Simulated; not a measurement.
# BP (F-43m): V_B, q = −3, part 2 of 2

One charge state (−3) of a vacancy in BP (F-43m), run in a cell of 54 host atoms with 1 B taken out.

Plane-wave PAW DFT, r2SCAN; relaxation and single points of a defect supercell at fixed charge in a uniform background.

So far: Starting point; Geometry, r2SCAN.

## 3. Levels and charges at this geometry

Level of this step: plane-wave PAW DFT, r2SCAN; single point of a charged defect supercell on the structure relaxed with r2SCAN; PAW set soft_1.

This run also reports how far each state near the gap is spread.

qm3.point/input.yaml reads:

```yaml
crystal:
  checkpoint: "../qm3.relax.run"
  host: checkpoint
total_charge: -3
basis:
  ecutwfc: 500
  xc_grid: 2
hamiltonian:
  xc: r2scan
  pseudopotentials: { kind: paw, paw: { folder: soft_1 } }
kpoints:
  mp_grid: { grid: [2, 2, 2], shift: [0.5, 0.5, 0.5] }
scf:
  occupations: { method: fixed }
  max_iter: 80
output:
  forces: true
  eigenvalues: true
  charged_corrections:
    epsilon: 9.31
    static_epsilon: 9.42
    defect_position: [0.666667, 0.333333, 0.666667]
  eigenstates: { localisation: true }
  populations: true
checkpoint:
  read: "../qm3.relax.run"
  write: "../qm3.point.run"
  compress: false
  write_wavefunctions: false
  write_every: 100000
```

Run with:

```
$ dft run input.yaml --threads 8 --pin off --max-ram 15073MiB --backend cpu --events-out ev --progress --plain --runs-dir out
```

Numbers of over 12 decimals in the logs are rounded to 6 here.

What it wrote:

```text
[...]
crystal.checkpoint: the structure is that of <dir>, a `relax` run, at its step 5: its result, under r2scan at a charge of -3 e; 53 atoms read, 0 with a starting moment; crystal.structure_sha256 for this input is
[...]
Crystal: 53 atoms, lattice volume = 602.196 Å³
Basis set: ecut = 500 eV, 15353 PW (Γ), exchange–correlation on 144×144×144 points (8 copies of the dense FFT grid, shifted against one another)
Bands: 161, of which v1, the nominal top of the filled ones, is band 108 counted from 1 (107 counted from 0)
Symmetry: 1 space group operations
[...]
k-points: 4 of 8 (time reversal used)
[...]
SCF iter   1: F=—  HF=-24558.054360 eV  |F-HF|=—  |Δ(HF+E_count)|=         —  Δρ=7.24e-7  dr2=3.20e-9  dr2_τ=5.19e-11  ethr=4.70e-12  ⟨swp⟩=3.0  Hψ=1521  notcnv=0
[...]
SCF iter   2: F=-24558.054360 eV  HF=-24558.054360 eV  |F-HF|=6.73e-10  |Δ(HF+E_count)|=   1.05e-9  Δρ=4.66e-7  dr2=1.33e-9  dr2_τ=1.84e-11  ethr=1.48e-12  ⟨swp⟩=2.0  Hψ=1092  notcnv=0
SCF 1 converged in 2 iterations: F = -24558.054360 eV  dr2 = 1.33e-9
[...]
SCF converged after 2 iterations
Free energy (F): -24558.054360 eV
[...]
Internal energy: -24558.054360 eV  (E = F + TS)
E sigma→0 (E₀):  -24558.054360 eV
Fermi energy:    10.740517 eV
[...]
--- Forces (eV/Å), atoms counted from 1 ---
  atom   1  B      0.00202757    -0.00201040     0.00304579
  atom   2  P      0.00791430     0.00975947    -0.00287504
  [... 6 atoms left out ...]
  atom   9  B     -0.00359930    -0.00171952     0.00926002
  [... 1 atom left out ...]
  atom  11  B      0.00736925     0.00279553     0.00273787
  [... 10 atoms left out ...]
  atom  22  P      0.01109162     0.00917763     0.01934876
  [... 1 atom left out ...]
  atom  24  P      0.00056214     0.00155191     0.00765030
  [... 3 atoms left out ...]
  atom  28  P      0.00464809    -0.00196253     0.00632520
  atom  29  B      0.00878877    -0.00927341    -0.00799643
  [... 10 atoms left out ...]
  atom  40  P      0.00544598     0.00048643     0.00260903
  atom  41  B     -0.00751655     0.00497156    -0.00516710
  [... 3 atoms left out ...]
  atom  45  B     -0.00944040    -0.00642173     0.00549669
  [... 6 atoms left out ...]
  atom  52  B      0.00454672     0.00944821     0.00691415
  [... 1 atom left out ...]
  max |Σ_I F_I| component: 7.92e-4 eV/Å
--- Charged-cell corrections in eV (Makov–Payne, q = -3.000 e, ε = 9.310 of the electrons, 9.420 with the ions) ---
[...]
E_corr1          = +2.380537  (monopole, q²α_M/2εL)
  F Makov-Payne    = n/a  (the rows are of the electrons' constant alone; dft place-levels tells what screens the charge)
[...]
--- Band table (eV) ---
[...]
[... further k-points left out ...]
--- Löwdin populations: 53 sites ---
  site symbol       q [e]
     0      B      3.6962
     1      P      4.2982
  [... 6 atoms left out ...]
     8      B      3.6987
  [... 1 atom left out ...]
    10      B      3.6994
  [... 10 atoms left out ...]
    21      P      4.7113
  [... 1 atom left out ...]
    23      P      4.7138
  [... 3 atoms left out ...]
    27      P      4.7139
    28      B      3.7010
  [... 10 atoms left out ...]
    39      P      4.7139
    40      B      3.7013
  [... 3 atoms left out ...]
    44      B      3.7009
  [... 6 atoms left out ...]
    51      B      3.6995
  [... 1 atom left out ...]
  spilling = 0.009141 (of n_electrons = 216.000000)
```

Run time: 10 s. Hardware: 8 threads of Intel Xeon Platinum 8375C at 2.90GHz (Ice Lake), shared host; peak memory 2.6 GiB; 68 s of CPU time.

From eigenstates.tsv, first k-point; energies on the run's zero. The participation number counts the atoms that a state is spread over, of 53; bands count from 0.

```csv
spin,band,energy (eV),occupation,participation,largest share on,share
both,102,8.406,2.00,47.8,P47,0.03
both,103,9.072,2.00,45.2,P24,0.04
both,104,9.072,2.00,45.2,P28,0.03
both,105,10.137,2.00,7.4,P22,0.33
both,106,10.740,2.00,11.9,P28,0.19
both,107,10.741,2.00,11.9,P40,0.20
both,108,11.442,0.00,50.8,P8,0.03
both,109,11.442,0.00,50.8,P40,0.03
both,110,11.464,0.00,49.1,P14,0.03
both,111,11.752,0.00,45.9,P36,0.03
both,112,11.752,0.00,46.0,P6,0.03
```

Under r2SCAN at the first k-point of a 2×2×2 shifted mesh, the highest filled state is spread over 12 of 53 atoms, and the lowest empty one, 0.70 eV above it, is spread over 51 of 53 atoms.

Löwdin populations of the atoms near the centre, and their excess over far atoms of the same element, which can also hold differences between inequivalent host sites (the log counts sites from 0):

```csv
atom,distance from the centre (Å),electrons,excess
P22,1.79,4.711,0.408
P28,1.82,4.714,0.411
P40,1.82,4.714,0.411
P24,1.82,4.714,0.411
B45,3.13,3.701,0.001
B29,3.13,3.701,0.001
B41,3.13,3.701,0.001
B52,3.14,3.700,0.000
```

From the caveats of place-levels on the r2SCAN run of this state at a 2×2×2 shifted mesh, each cut to its opening words:

- charge −3: it parts from the run at its places by a charge that spreads by about 1.5 Å along one vector (1.3 Å or more is wide), by its potential at epsilon 9.31, taken [...]
- charge −3: a band-filling correction moves a carrier to the host's band edge, which changes its energy by -0.746 eV
- charge −3: its alignment with the host at atomic sites is doubtful: the mean over the far sites moves by +0.2812 eV from their farther parts to their nearer, more than [...]

## 4. Results

* charge: −3
* total moment: none, the run has no spin polarisation
* energy gained in the first finished relaxation of this state as set up: 1.63 eV, from the randomly displaced start
* largest displacement from the ideal sites: 0.14 Å
* atoms nearest to the centre: P 1.79, P 1.82, P 1.82, P 1.82, B 3.13, B 3.13, B 3.13, B 3.14, B 3.14, B 3.14, B 3.14, B 3.14, B 3.14, B 3.14 Å
* highest filled state at the first k-point: spread over 12 of 53 atoms
* lowest empty state at the first k-point: 0.70 eV above it, spread over 51 of 53 atoms

**Reading.** At charge −3 the cell relaxes by 1.63 eV from its start (a figure that depends in part on that start) in its first finished relaxation; after the last one (r2SCAN) atoms stand up to 0.14 Å from the ideal sites; at the first k-point the highest filled state is spread over 12 of 53 atoms and the lowest empty one lies 0.70 eV above it. place-levels (r2SCAN) holds charge −3 at 0 μB (lowest) and 2 μB (0.63 eV over the lowest), and puts (−2/−3) at 1.35 eV (with band filling) (no change of the lowest state) above the valence top, with a gap of 1.34 eV. The energy fell by 1.629 eV from the randomly displaced start; against the sites as typed, P22 ends farthest off, by 0.14 Å, once the mean shift is taken out. Against a neutral run at the same places, place-levels reads the difference in charge as wide (1.46 Å where it is widest against the cell, wide from 1.34 Å); the carrier so read can be that of either run. Under r2SCAN at a 2×2×2 shifted mesh, the place-levels run that reads this state adds a band-filling term of -0.75 eV, which it does where it finds carriers beyond a band edge of the host. What this leaves open: r2SCAN makes the gap too small and tends to spread out bound carriers.

[Logs are printed without paths, hosts, clocks, repeated set-up lines and the standing remarks that a program may print on its own settings, such as how far it seeks lower states.]

[Hosts, paths, dates, database ids (printed as entryN), source tags and the programs' standing remarks are cut or masked in the printed files.]

[A defect's name tells the site on which it was built; relaxed atoms can leave that site.]

[For some hosts the program warned that the k-mesh of the response run may be too coarse for force constants and the static dielectric constant; such warnings are not shown here.]
